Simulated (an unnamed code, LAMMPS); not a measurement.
## Glassy 76SiO2-24K2O (mol %) (114 atoms): cheaper and dearer calculations compared

Aim: see how far forces, energy, pressure and gap of glassy 76SiO2-24K2O (mol %) (114 atoms) move when the settings change, and what each change costs. A setting counts as converged where the r.m.s. difference of forces stays under 1 % of the r.m.s. force.

Program: the unnamed code. Level of theory: Kohn-Sham DFT, PBE, PAW (set soft_2), plane waves. Results are calculated unless marked as measured.

### 1. The starting structure

The cell holds 114 atoms: 29 Si, 18 K and 67 O. Cell: a = 12.039 Å, b = 12.039 Å, c = 12.039 Å, α = 90.0°, β = 90.0°, γ = 90.0°. 114 atoms (29 Si, 18 K, 67 O) placed at random at 2.38 g/cm³, melted at 4000 K for 10 ps at fixed volume with the Morse and Coulomb pair potential with partial charges (Pedone, Malavasi, Menziani, Cormack and Segre, J. Phys. Chem. B 110, 11780 (2006)). Quenched from 4000 K to 300 K at 25 K/ps and fixed volume, held 10 ps at zero pressure, then minimised at fixed cell.

Before any run, some limits are plain. The quench rate of 25 K/ps is orders of magnitude faster than experiment, which tends to freeze in extra defects. The network of bonds at the start is that of the classical potential that made the cell, and needn't be the one that DFT or experiment would give. Sampling is at Γ alone, for a cell whose shortest periodic width is 12 Å.

### 2. Making the structure

A classical potential makes the cell.

This step: classical MD, Morse and Coulomb pair potential with partial charges (Pedone, Malavasi, Menziani, Cormack and Segre, J. Phys. Chem. B 110, 11780 (2006)) (LAMMPS 22 Jul 2025 - Update 4).

in.lmp

```
# melt-quench of Si29K18O67
units metal
atom_style charge
boundary p p p
region box block 0 12.1840 0 12.1840 0 12.1840
create_box 3 box
mass 1 28.0850   # Si
mass 2 39.0983   # K
mass 3 15.9990   # O
create_atoms 1 random 29 146026 NULL overlap 1.5 maxtry 2000
create_atoms 2 random 18 146033 NULL overlap 1.5 maxtry 2000
create_atoms 3 random 67 146040 NULL overlap 1.5 maxtry 2000
pair_style hybrid/overlay pedone 5.5 coul/long 8.0
pair_coeff * * coul/long
pair_coeff 1 3 pedone 0.340554 2.006700 2.100000 1   # Si-O
pair_coeff 2 3 pedone 0.011612 2.062605 3.305308 5   # K-O
pair_coeff 3 3 pedone 0.042395 1.379316 3.618701 22   # O-O
set type 1 charge 2.4
set type 2 charge 0.6
set type 3 charge -1.2
kspace_style pppm 1.0e-4
neigh_modify delay 0 every 1 check yes
thermo_style custom step time temp pe press density
thermo_modify norm yes
timestep 0.002
thermo 100
min_style cg
minimize 1e-4 1e-4 200 2000
reset_timestep 0
velocity all create 4000 146027 mom yes dist gaussian
fix lim all nve/limit 0.05
fix lan all langevin 4000 4000 0.2 146028 zero yes
thermo 500
run 1000 post no
# [... 10 lines left out ...]
thermo 1666
fix md all npt temp 300 300 0.2 iso 0 0 2
run 5000 post no
unfix md
thermo 100
min_style cg
minimize 0 1e-3 2000 20000
write_dump all custom glass.dump id type xs ys zs modify sort id
```

Launch:

```sh
> lmp -in in.lmp -log none -nocite
```

Numbers of over 12 decimals in the logs are rounded to 6 here.

What it wrote:

```text
LAMMPS (22 Jul 2025 - Update 4)
Created orthogonal box = (0 0 0) to (12.184 12.184 12.184)
Created 29 atoms
Created 18 atoms
Created 67 atoms
PPPM initialization ...
  G vector (1/distance) = 0.37202147
  grid = 12 12 12
  estimated relative force accuracy = 8.4492546e-05
   Step          Time           Temp          PotEng         Press         Density
         0   0              0             -1.642219       593895.71      2.3779747
       100   0.2            0             -14.163735      2943.072       2.3779747
       121   0.242          0             -14.216484      3571.9732      2.3779747
[... 40 lines left out ...]
     84966   169.932        319.0909      -14.324653      3543.103       2.4807603
     85000   170            315.22414     -14.325659      3374.6579      2.4648914
   Step          Time           Temp          PotEng         Press         Density
     85000   170            315.22414     -14.325662      3372.4999      2.4648914
     85018   170.036        315.22414     -14.367675     -2935.0537      2.4648914
Minimization stats:
  Stopping criterion = linesearch alpha is zero
  Energy initial, next-to-last, final =
     -14.3256620049491  -14.3676753592164  -14.3676753592164
  Force two-norm initial, final = 14.902368 0.59600275
  Iterations, force evaluations = 18 67
```

### 3. Plane-wave single point

The first run fixes the reference, at a cutoff of 420 eV.

input.yaml

```yaml
crystal:
  lattice:
    - [12.03907, 0.0, 0.0]
    - [0.0, 12.03907, 0.0]
    - [0.0, 0.0, 12.03907]
  atoms:
    - { symbol: Si, position: [0.29359, 0.8374, 0.37525] }
    - { symbol: Si, position: [0.54247, 0.58247, 0.57865] }
    - { symbol: Si, position: [0.48761, 0.00279, 0.43614] }
    - { symbol: Si, position: [0.01144, 0.5813, 0.31033] }
    - { symbol: Si, position: [0.20762, 0.27283, 0.52896] }
    - { symbol: Si, position: [0.07024, 0.61009, 0.569] }
    - { symbol: Si, position: [0.16185, 0.05936, 0.6733] }
    - { symbol: Si, position: [0.66567, 0.54973, 0.81104] }
    - { symbol: Si, position: [0.1802, 0.60256, 0.12275] }
    - { symbol: Si, position: [0.86269, 0.36961, 0.34321] }
    - { symbol: Si, position: [0.97873, 0.51248, 0.98126] }
    - { symbol: Si, position: [0.5142, 0.98062, 0.17421] }
    - { symbol: Si, position: [0.66544, 0.03069, 0.96499] }
    - { symbol: Si, position: [0.2991, 0.48851, 0.63753] }
    - { symbol: Si, position: [0.16023, 0.86343, 0.15004] }
    - { symbol: Si, position: [0.83455, 0.87581, 0.42416] }
    - { symbol: Si, position: [0.37674, 0.96621, 0.79791] }
    - { symbol: Si, position: [0.30302, 0.04888, 0.03953] }
    - { symbol: Si, position: [0.60406, 0.42641, 0.38304] }
    - { symbol: Si, position: [0.51884, 0.16638, 0.78728] }
    - { symbol: Si, position: [0.63338, 0.82996, 0.58229] }
    - { symbol: Si, position: [0.68061, 0.80575, 0.83932] }
    - { symbol: Si, position: [0.57374, 0.21659, 0.54064] }
    - { symbol: Si, position: [0.83016, 0.74282, 0.20493] }
    - { symbol: Si, position: [0.91628, 0.48052, 0.74146] }
    - { symbol: Si, position: [0.94873, 0.30161, 0.5737] }
    - { symbol: Si, position: [0.80351, 0.09349, 0.53845] }
    - { symbol: Si, position: [0.90626, 0.76963, 0.96499] }
    - { symbol: Si, position: [0.07596, 0.85348, 0.52977] }
    - { symbol: K, position: [0.1816, 0.69749, 0.84561] }
    - { symbol: K, position: [0.86562, 0.02584, 0.17951] }
    - { symbol: K, position: [0.51698, 0.62181, 0.1424] }
    - { symbol: K, position: [0.93821, 0.92942, 0.75456] }
    - { symbol: K, position: [0.87167, 0.1583, 0.79846] }
    - { symbol: K, position: [0.07868, 0.1014, 0.33167] }
    - { symbol: K, position: [0.32661, 0.51416, 0.348] }
    - { symbol: K, position: [0.41123, 0.43783, 0.93661] }
    - { symbol: K, position: [0.69574, 0.16298, 0.2735] }
    - { symbol: K, position: [0.39761, 0.76052, 0.999] }
    - { symbol: K, position: [0.75299, 0.29068, 0.96294] }
    - { symbol: K, position: [0.56965, 0.72451, 0.33306] }
    - { symbol: K, position: [0.08241, 0.30848, 0.15769] }
    - { symbol: K, position: [0.37606, 0.25391, 0.24578] }
    - { symbol: K, position: [0.21555, 0.29022, 0.85367] }
    - { symbol: K, position: [0.70311, 0.4696, 0.11374] }
    - { symbol: K, position: [0.03426, 0.04451, 0.97458] }
    - { symbol: K, position: [0.33429, 0.75617, 0.61465] }
    - { symbol: O, position: [0.81171, 0.79576, 0.87162] }
    - { symbol: O, position: [0.9595, 0.85507, 0.46665] }
    - { symbol: O, position: [0.07919, 0.31354, 0.56037] }
    - { symbol: O, position: [0.26215, 0.99166, 0.72976] }
    - { symbol: O, position: [0.90605, 0.35515, 0.68964] }
    - { symbol: O, position: [0.63426, 0.46531, 0.90199] }
    - { symbol: O, position: [0.18167, 0.84077, 0.45254] }
    - { symbol: O, position: [0.28567, 0.50169, 0.76389] }
    - { symbol: O, position: [0.2494, 0.85803, 0.25376] }
    - { symbol: O, position: [0.23314, 0.15685, 0.04835] }
    - { symbol: O, position: [0.92357, 0.63522, 0.97488] }
    - { symbol: O, position: [0.5048, 0.85394, 0.16364] }
    - { symbol: O, position: [0.22015, 0.26861, 0.40072] }
    - { symbol: O, position: [0.01465, 0.82826, 0.92924] }
    - { symbol: O, position: [0.98198, 0.55017, 0.64786] }
    - { symbol: O, position: [0.39789, 0.83947, 0.79802] }
    - { symbol: O, position: [0.66048, 0.8321, 0.71056] }
    - { symbol: O, position: [0.52544, 0.43496, 0.28148] }
    - { symbol: O, position: [0.63842, 0.90831, 0.9146] }
    - { symbol: O, position: [0.09869, 0.5335, 0.03906] }
    - { symbol: O, position: [0.414, 0.54422, 0.59011] }
    - { symbol: O, position: [0.46998, 0.04583, 0.74498] }
    - { symbol: O, position: [0.74628, 0.81746, 0.50674] }
    - { symbol: O, position: [0.7301, 0.66188, 0.20071] }
    - { symbol: O, position: [0.89123, 0.25469, 0.28961] }
    - { symbol: O, position: [0.88918, 0.36629, 0.47556] }
    - { symbol: O, position: [0.60271, 0.54263, 0.69126] }
    - { symbol: O, position: [0.90898, 0.42339, 0.04129] }
    - { symbol: O, position: [0.35712, 0.72726, 0.39202] }
    - { symbol: O, position: [0.19242, 0.55815, 0.58156] }
    - { symbol: O, position: [0.56503, 0.32628, 0.46715] }
    [... 30 atom lines left out ...]
    - { symbol: O, position: [0.48993, 0.12481, 0.48723] }
    - { symbol: O, position: [0.81974, 0.0099, 0.43368] }
    - { symbol: O, position: [0.72941, 0.39691, 0.33799] }
    - { symbol: O, position: [0.69758, 0.1692, 0.51035] }
    - { symbol: O, position: [0.59771, 0.53196, 0.46631] }
    - { symbol: O, position: [0.94166, 0.46811, 0.29957] }
kpoints:
  mp_grid: { grid: [1, 1, 1] }
hamiltonian:
  xc: pbe
scf:
  occupations: { method: fixed }
output:
  forces: true
  stress: true
  populations: true
  dos:
    method: { smearing: { sigma: 0.08 } }
    de: 0.1
    projected: { site_lists: { K: [K], O: [O], Si: [Si] } }
  eigenvalues: true
  write_density: true
  write_potential: true
  volumetric_format: npy
  elf: true
```

Launch:

```sh
> dft run input.yaml --threads 8 --pin off --max-ram 15872MiB --backend cpu --events-out ev --progress --plain --runs-dir out
```

What it wrote:

```text
Engine: dft, x86_64-unknown-linux-gnu
Pseudopotentials: kind: paw
Pseudopotential: Si, paw, valence charge 4, recommended cutoff 420 eV (normal), Si.paw
Pseudopotential: K, paw, valence charge 9, recommended cutoff 420 eV (normal), K.paw
Pseudopotential: O, paw, valence charge 6, recommended cutoff 420 eV (normal), O.paw
[... 5 lines on functional and potentials left out ...]
Crystal: 114 atoms, lattice volume = 1744.933 Å³
Basis set: ecut = 420 eV, 34049 PW (Γ), exchange–correlation on 162×162×162 points (8 copies of the dense FFT grid, shifted against one another)
Bands: 454, of which v1, the nominal top of the filled ones, is band 340 counted from 1 (339 counted from 0)
Symmetry: 1 space group operations
Space group: P1 (ITA 1), of the structure as read, at distance tolerance 1.2e-4 Å
k-points: 1
[... 7 lines on functional and potentials left out ...]
Initial density: superposition of atomic densities (neutral atoms: chi_scale 0, normalization atom), corrected by the library's trained network
Initial wavefunctions: pseudopotential atomic-orbital guess
Functional: x = pbe(κ = 0.804, μ = 0.219515), c = pbe(β = 0.066725)
SCF iter   1: F=—  HF=-84252.714007 eV  |F-HF|=—  |Δ(HF+E_count)|=         —  Δρ=1.84e-3  dr2=9.98e-2  ethr=1.77e-3  ⟨swp⟩=4.0  Hψ=1749  notcnv=0  defer=111
preconditioner: auto → Resta (q_TF=auto, 2.332 Å⁻¹)  ε∞=3.0  [insulator: Δε(μ)=3.012 eV  Ē_g=15.897 eV  n_scr=364 (ndim 8)  ℏωp=22.6 eV  f_vac=0.149  ε∞_Penn≈3.0]
SCF iter   2: F=—  HF=-84252.711050 eV  |F-HF|=—  |Δ(HF+E_count)|=   2.96e-3  Δρ=9.34e-4  dr2=2.57e-2  ethr=1.47e-5  ⟨swp⟩=2.0  Hψ=732  notcnv=0  defer=112
SCF iter   3: F=—  HF=-84252.712197 eV  |F-HF|=—  |Δ(HF+E_count)|=   1.15e-3  Δρ=5.18e-4  dr2=6.86e-3  ethr=3.78e-6  ⟨swp⟩=3.0  Hψ=622  notcnv=0  defer=112
SCF iter   4: F=—  HF=-84252.711392 eV  |F-HF|=—  |Δ(HF+E_count)|=   8.05e-4  Δρ=1.72e-4  dr2=7.06e-4  ethr=1.01e-6  ⟨swp⟩=2.0  Hψ=621  notcnv=0  defer=112
SCF iter   5: F=—  HF=-84252.711445 eV  |F-HF|=—  |Δ(HF+E_count)|=   5.31e-5  Δρ=9.11e-5  dr2=1.40e-4  ethr=1.04e-7  ⟨swp⟩=2.0  Hψ=621  notcnv=0  defer=112
SCF iter   6: F=—  HF=-84252.711455 eV  |F-HF|=—  |Δ(HF+E_count)|=   1.01e-5  Δρ=2.96e-5  dr2=1.43e-5  ethr=2.06e-8  ⟨swp⟩=2.0  Hψ=651  notcnv=0  defer=111
SCF iter   7: F=—  HF=-84252.715641 eV  |F-HF|=—  |Δ(HF+E_count)|=   4.19e-3  Δρ=1.11e-5  dr2=1.92e-6  ethr=2.11e-9  ⟨swp⟩=2.0  Hψ=794  notcnv=0  defer=109
SCF iter   8: F=—  HF=-84252.715643 eV  |F-HF|=—  |Δ(HF+E_count)|=   1.73e-6  Δρ=6.52e-6  dr2=6.31e-7  ethr=2.83e-10  ⟨swp⟩=2.0  Hψ=663  notcnv=0  defer=109
SCF iter   9: F=-84252.715643 eV  HF=-84252.715643 eV  |F-HF|=9.31e-9  |Δ(HF+E_count)|=   6.19e-8  Δρ=1.83e-6  dr2=5.45e-8  ethr=1.47e-11  ⟨swp⟩=22.0  Hψ=4510  notcnv=0
SCF 1 converged in 9 iterations: F = -84252.715643 eV  dr2 = 5.45e-8
  greatest PAW one-centre occupation: 0.988 electrons in one spin orbital (limit 2), on the K atom at site 32 (counted from 0), in its partial waves of l = 0
SCF converged after 9 iterations
Free energy (F): -84252.715643 eV
Harris-Foulkes:  -84252.715643 eV  (|F-HF|=9.31e-9)
Internal energy: -84252.715643 eV  (E = F + TS)
E sigma→0 (E₀):  -84252.715643 eV
Fermi energy:    4.181720 eV
--- Per-component energies (eV) ---
  E_band       = -3779.070620
  E_kinetic    = 17888.893010
  E_local      = -45592.182925  (includes V_loc(G=0)·N_el)
  E_nonlocal   = 4158.527055
  E_hartree    = 16784.512141
  E_xc         = -9058.562751
  E_vxc        = -10740.112357  (∫ρ·V_xc dr)
  E_paw        = -39603.791523  (= ΣΔE_a)
  E_vpaw       = -3063.387423  (= ΣTr[D̂ρ^β])
  E_aug_tail   = 0.172053  (compensation charges beyond the density's cutoff)
  E_ewald      = -28830.282704
  E_smearing   = -0.000000  (= −TS)
  E_closure    = -0.000000  (closes the sum)
  Σ components = -84252.715643   (vs F -84252.715643, Δ=0.00e0)
--- Forces (eV/Å), atoms counted from 1 ---
  atom   1  Si    -0.27562138     0.17462514    -0.44814328
  atom   2  Si     0.70753456    -0.58494084     1.07047124
  atom   3  Si     0.42672563    -0.97211129    -0.88972664
  atom   4  Si    -0.72570532     0.55777156    -0.04824358
  atom   5  Si    -1.58554320    -0.10296102     0.62072744
  atom   6  Si     0.28848218    -0.14545549    -0.49847316
  atom   7  Si     0.67354705     0.24992857    -0.02719038
  atom   8  Si     1.08293016     1.01585543    -1.22020669
  atom   9  Si    -2.21143201     1.21449860     0.53311877
  atom  10  Si     0.52350372    -0.16989048     1.84851769
  atom  11  Si    -0.89867360     1.90270659    -0.24779128
  atom  12  Si    -0.87306512    -0.29992447    -0.48303026
  atom  13  Si    -0.97934690    -0.12733439    -0.40768085
  atom  14  Si    -1.05942202    -0.29692791    -0.26983301
[...]
atom 113  O      0.26320226     1.00451812     0.01747043
  atom 114  O      0.14431706    -0.11626421    -0.82584443
  max |Σ_I F_I| component: 5.56e-5 eV/Å
--- Stress (GPa, compression-positive) ---
        5.411478      -0.243706      -0.052926
       -0.243706       5.435966      -0.417754
       -0.052925      -0.417754       5.340805
  P = ⅓ Tr σ = 5.3961 GPa (53.961 kbar)
--- Band table (eV) ---
  k-point 0: bands = ["-26.1150", "-25.8521", "-25.8299", "-25.7955", [... 438 levels ...], "12.8254", "12.8568", "12.8732", "12.8891", "12.9346", "12.9531", "12.9796", "13.0028", "13.0356", "13.0462", "13.0884", "13.1067"]
--- Löwdin populations: 114 sites ---
  site symbol       q [e]
     0     Si      2.3170
     1     Si      2.2295
     2     Si      2.2332
[...]
113      O      6.8103
  spilling = 0.011335 (of n_electrons = 680.000000)
```

Wall time 8.6 s (8 threads of Intel Xeon 6975P-C (Granite Rapids), shared host); peak memory 2.5 GiB.

The run gave:

| Item | Value |
| --- | --- |
| free energy | -84252.7156 eV |
| free energy per atom | -739.0589 eV/atom |
| SCF cycles | 9 |
| pressure | 5.396 GPa |
| r.m.s. force component | 0.8514 eV/Å |
| longest force | 2.896 eV/Å |
| Fermi energy | 4.182 eV |
| gap (highest filled to lowest empty level) | 2.811 eV |
| spilling of the projection | 0.01133 |

The r.m.s. force component of 0.85 eV/Å and the pressure of 5.4 GPa set the scale for the differences below.

### 4. Dispersion D3(BJ)+ATM

Semilocal functionals miss long-range dispersion, so a term for it is added. Such a term doesn't depend on the density, so the levels stay.

This step: Kohn-Sham DFT, PBE+D3(BJ) with three-body term, PAW (set soft_2), plane waves (unnamed code).

input.yaml, the sections that differ from step 3:

```yaml
hamiltonian:
  xc: pbe
  dispersion: d3bjatm
output:
  forces: true
  stress: true
  populations: true
  dos:
    method: { smearing: { sigma: 0.1 } }
    de: 0.1
    projected: { site_lists: { K: [K], O: [O], Si: [Si] } }
  eigenvalues: true
# crystal, kpoints, scf: as in step 3
```

What it wrote:

```text
[...]
Crystal: 114 atoms, lattice volume = 1744.933 Å³
Basis set: ecut = 420 eV, 34049 PW (Γ), exchange–correlation on 162×162×162 points (8 copies of the dense FFT grid, shifted against one another)
Bands: 454, of which v1, the nominal top of the filled ones, is band 340 counted from 1 (339 counted from 0)
Symmetry: 1 space group operations
[...]
k-points: 1
[...]
SCF iter   1: F=—  HF=-84269.548521 eV  |F-HF|=—  |Δ(HF+E_count)|=         —  Δρ=1.84e-3  dr2=9.98e-2  ethr=1.77e-3  ⟨swp⟩=4.0  Hψ=1749  notcnv=0  defer=111
[...]
SCF iter   8: F=—  HF=-84269.550156 eV  |F-HF|=—  |Δ(HF+E_count)|=   1.73e-6  Δρ=6.52e-6  dr2=6.31e-7  ethr=2.83e-10  ⟨swp⟩=2.0  Hψ=663  notcnv=0  defer=109
SCF iter   9: F=-84269.550156 eV  HF=-84269.550156 eV  |F-HF|=9.36e-9  |Δ(HF+E_count)|=   6.28e-8  Δρ=1.83e-6  dr2=5.44e-8  ethr=1.47e-11  ⟨swp⟩=18.0  Hψ=3286  notcnv=0
SCF 1 converged in 9 iterations: F = -84269.550156 eV  dr2 = 5.44e-8
[...]
SCF converged after 9 iterations
Free energy (F): -84269.550156 eV
[...]
Internal energy: -84269.550156 eV  (E = F + TS)
E sigma→0 (E₀):  -84269.550156 eV
Fermi energy:    4.181720 eV
[...]
Σ components = -84269.550156   (vs F -84269.550156, Δ=0.00e0)
--- Forces (eV/Å), atoms counted from 1 ---
  atom   1  Si    -0.28155086     0.17019787    -0.46053396
  atom   2  Si     0.70702176    -0.58553727     1.07532746
  atom   3  Si     0.43291053    -0.97923350    -0.87427477
  atom   4  Si    -0.72711583     0.58120054    -0.05120965
[...]
atom 114  O      0.14401826    -0.11263487    -0.82857134
  max |Σ_I F_I| component: 5.63e-5 eV/Å
--- Stress (GPa, compression-positive) ---
        3.861318      -0.237252      -0.059799
       -0.237252       3.912794      -0.412312
       -0.059799      -0.412312       3.823086
  P = ⅓ Tr σ = 3.8657 GPa (38.657 kbar)
--- Band table (eV) ---
[...]
--- Löwdin populations: 114 sites ---
  site symbol       q [e]
     0     Si      2.3170
     1     Si      2.2295
     2     Si      2.2332
[...]
113      O      6.8103
  spilling = 0.011335 (of n_electrons = 680.000000)
```

The job ended after 8.7 s (8 threads; peak memory 2.5 GiB; 62 s of CPU time).

Forces differ from the reference by 9.0 meV/Å r.m.s., 1.1 % of their size; the pressure by -1.5 GPa.

(Part 1 of 3 ends here.)

[Logs are printed without paths, hosts, clocks, repeated set-up lines and the standing remarks that a program may print on its own settings, such as how far it seeks lower states.]

[Hosts, paths, dates, database ids (printed as entryN), source tags and the programs' standing remarks are cut or masked in the printed files.]
